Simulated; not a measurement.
# Cu_C (+1) in a 128-atom cell of C (Fd-3m), part 2 of 2

How does the lattice of C (Fd-3m) respond to Cu_C at charge +1, and which states lie at the filling edge? The model is a cell of 128 host atoms with 1 C taken out and 1 Cu put in.

Plane-wave PAW DFT, PBEsol; relaxation and single points of a defect supercell at fixed charge in a uniform background.

So far: Starting point; Geometry, PBEsol.

**3. Single point**

Level of this step: plane-wave PAW DFT, PBEsol; single point of a charged defect supercell on the structure relaxed with PBEsol; PAW set soft_1.

The relaxed structure is kept and the sampling changed to a 2×2×2 shifted mesh. This run also reports how far each state near the gap is spread.

The sampling is now a 2×2×2 shifted mesh.

qp1.point/input.yaml reads:

```yaml
crystal:
  checkpoint: "../qp1.relax.run"
  host: checkpoint
total_charge: 1
basis:
  ecutwfc: 420
  xc_grid: 2
hamiltonian:
  xc: pbesol
  pseudopotentials: { kind: paw, paw: { folder: soft_1 }, xc_functional: pbe }
kpoints:
  mp_grid: { grid: [2, 2, 2], shift: [0.5, 0.5, 0.5] }
scf:
  occupations: { method: fermi_dirac, width: 0.01 }
  max_iter: 80
output:
  forces: true
  eigenvalues: true
  charged_corrections:
    epsilon: 5.87
    static_epsilon: 5.87
    defect_position: [0.5, 0.5, 0.5]
  eigenstates: { localisation: true }
  populations: true
checkpoint:
  read: "../qp1.relax.run"
  write: "../qp1.point.run"
  compress: false
  write_wavefunctions: false
  write_every: 100000
```

Command:

```sh
$ dft run input.yaml --threads 4 --pin off --max-ram 15073MiB --backend cpu --events-out ev --progress --plain --runs-dir out
```

Numbers of over 12 decimals in the logs are rounded to 6 here.

Output:

```text
[...]
crystal.checkpoint: the structure is that of <dir>, a `relax` run, at its step 11: its result, under pbesol at a charge of 1 e; 128 atoms read, 0 with a starting moment; crystal.structure_sha256 for this input is
[...]
Crystal: 128 atoms, lattice volume = 718.100 Å³
Basis set: ecut = 420 eV, 14163 PW (Γ), exchange–correlation on 144×144×144 points (8 copies of the dense FFT grid, shifted against one another)
Bands: 391, of which v1, the nominal top of the filled ones, is band 263 counted from 1 (262 counted from 0)
Symmetry: 1 space group operations
[...]
k-points: 4 of 8 (time reversal used)
[...]
iter 1 solved again at ethr=9.93e-5 eV; its pass at ethr=3.10e-3 eV (dr2=5.22e-1 eV) is discarded
[...]
SCF iter   8: F=-37921.031830 eV  HF=-37921.031830 eV  |F-HF|=5.54e-9  |Δ(HF+E_count)|=   4.39e-8  Δρ=7.96e-7  dr2=7.19e-9  ethr=1.90e-11  ⟨swp⟩=11.0  Hψ=6737  notcnv=0
SCF 1 converged in 8 iterations: F = -37921.031830 eV  dr2 = 7.19e-9
[...]
SCF converged after 8 iterations
Free energy (F): -37921.031830 eV
[...]
Internal energy: -37921.031827 eV  (E = F + TS)
E sigma→0 (E₀):  -37921.031828 eV
Entropy (-TS):   -0.000003 eV (-0.000 meV/atom)
Fermi energy:    14.486416 eV
[...]
--- Forces (eV/Å), atoms counted from 1 ---
  atom   1  C      0.02880146     0.03627823     0.03671076
  atom   2  C     -0.03300005    -0.03088858    -0.03100017
  [... 50 atoms left out ...]
  atom  53  C     -0.01687508    -0.00965663    -0.00671807
  atom  54  C      0.00150524    -0.00831777    -0.02291777
  atom  55  C     -0.00181564    -0.11653551    -0.05921001
  [... 22 atoms left out ...]
  atom  78  C      0.19667616     0.41037248     0.29982730
  atom  79  C     -0.26431694     0.16252375    -0.14605733
  [... 4 atoms left out ...]
  atom  84  C      0.18598589     0.30269894     0.38125037
  atom  85  Cu     0.04776239    -0.31667593    -0.28111858
  atom  86  C     -0.13003468     0.30635916     0.28077312
  [... 4 atoms left out ...]
  atom  91  C     -0.26075127    -0.15268719     0.16803458
  [... 25 atoms left out ...]
  atom 117  C     -0.02362384    -0.11610784    -0.11496168
  [... 11 atoms left out ...]
  max |Σ_I F_I| component: 2.49e-5 eV/Å
--- Charged-cell corrections in eV (Makov–Payne, q = +1.000 e, ε = 5.870) ---
[...]
E_corr1          = +0.395605  (monopole, q²α_M/2εL)
[...]
--- Band table (eV) ---
[...]
[... further k-points left out ...]
--- Löwdin populations: 128 sites ---
  site symbol       q [e]
     0      C      3.9822
     1      C      3.9812
  [... 50 atoms left out ...]
    52      C      3.9903
    53      C      4.1283
    54      C      3.9820
  [... 22 atoms left out ...]
    77      C      4.1756
    78      C      3.9974
  [... 4 atoms left out ...]
    83      C      4.1704
    84     Cu     17.8835
    85      C      4.2219
  [... 4 atoms left out ...]
    90      C      3.9965
  [... 25 atoms left out ...]
   116      C      4.0028
  [... 11 atoms left out ...]
  spilling = 0.003378 (of n_electrons = 526.000000)
```

The job ended after 2.2 min (4 threads of Arm Neoverse V1, shared host; peak memory 5.1 GiB; 8.2 min of CPU time).

Under PBEsol at a 2×2×2 shifted mesh the largest force component on this structure is 0.41 eV/Å, so it isn't at rest in these settings.

States next to the filling edge at the first k-point, on the run's own zero (eigenstates.tsv). The participation number counts the atoms that a state is spread over, of 128; bands count from 0.

| spin | band | energy (eV) | occupation | participation | largest share on | share |
| --- | --- | --- | --- | --- | --- | --- |
| both | 257 | 12.357 | 2.00 | 115.0 | C10 | 0.01 |
| both | 258 | 12.403 | 2.00 | 113.0 | C106 | 0.02 |
| both | 259 | 12.822 | 2.00 | 109.6 | C1 | 0.01 |
| both | 260 | 13.268 | 2.00 | 109.1 | Cu85 | 0.02 |
| both | 261 | 13.287 | 2.00 | 106.8 | Cu85 | 0.02 |
| both | 262 | 14.382 | 2.00 | 10.1 | C86 | 0.21 |
| both | 263 | 14.932 | 0.00 | 9.0 | C54 | 0.24 |
| both | 264 | 15.007 | 0.00 | 9.3 | Cu85 | 0.19 |
| both | 265 | 18.224 | 0.00 | 120.1 | C76 | 0.01 |
| both | 266 | 18.283 | 0.00 | 117.8 | C128 | 0.02 |
| both | 267 | 18.290 | 0.00 | 117.8 | C96 | 0.01 |

Under PBEsol at the first k-point of a 2×2×2 shifted mesh, the highest filled state is spread over 10 of 128 atoms, and the lowest empty one, 0.55 eV above it, is spread over 9 of 128 atoms.

Valence electrons by atom (Löwdin), nearest atoms first, with the excess over far atoms of the same element, which can also hold differences between inequivalent host sites (the log counts sites from 0):

| atom | distance from the centre (Å) | electrons | excess |
| --- | --- | --- | --- |
| Cu85 | 0.08 | 17.883 | - |
| C54 | 1.74 | 4.128 | 0.147 |
| C84 | 1.78 | 4.170 | 0.189 |
| C78 | 1.78 | 4.176 | 0.194 |
| C86 | 1.81 | 4.222 | 0.241 |
| C79 | 2.50 | 3.997 | 0.016 |
| C91 | 2.50 | 3.996 | 0.015 |
| C53 | 2.51 | 3.990 | 0.009 |

**4. What came out**

```yaml
charge: +1
total_moment: none, the run has no spin polarisation
energy_gained_in_the_first_finished_relaxation_of_this_state_as_set_up: 14.13 eV, from the randomly displaced start
largest_displacement_from_the_ideal_sites: 0.29 Å
neighbours_of_cu85: C 1.75, C 1.78, C 1.78, C 1.82, C 2.43, C 2.49, C 2.50, C 2.50, C 2.51, C 2.54, C 2.55 Å
correction_by_place_levels_image_charge_and_alignment_pbesol: 0.50 eV
move_of_cu85_off_its_site: 0.09 Å
highest_filled_state_at_the_first_k_point: spread over 10 of 128 atoms
lowest_empty_state_at_the_first_k_point: 0.55 eV above it, spread over 9 of 128 atoms
```

In words: At charge +1 the cell relaxes by 14.13 eV from its start (a figure that depends in part on that start) in its first finished relaxation; after the last one (PBEsol) atoms stand up to 0.29 Å from the ideal sites; at the first k-point the highest filled state is spread over 10 of 128 atoms and the lowest empty one lies 0.55 eV above it. place-levels (PBEsol) holds charge +1 at 0 μB (lowest) and 2 μB (0.02 eV over the lowest), and puts (+1/0) at 0.76 eV above the valence top, with a gap of 4.02 eV. The energy fell by 14.125 eV from the randomly displaced start; against the sites as typed, C86 ends farthest off, by 0.29 Å, once the mean shift is taken out. Against a neutral run at the same places, place-levels reads the difference in charge as narrow (1.37 Å where it is widest against the cell, wide from 1.42 Å); the carrier so read can be that of either run. What this leaves open: PBEsol makes the gap too small and tends to spread out bound carriers; force components of up to 0.41 eV/Å remain in a run at the final settings.

[Logs are printed without paths, hosts, clocks, repeated set-up lines and the standing remarks that a program may print on its own settings, such as how far it seeks lower states.]

[Hosts, paths, dates, database ids (printed as entryN), source tags and the programs' standing remarks are cut or masked in the printed files.]

[A defect's name tells the site on which it was built; relaxed atoms can leave that site.]

[For some hosts the program warned that the k-mesh of the response run may be too coarse for force constants and the static dielectric constant; such warnings are not shown here.]
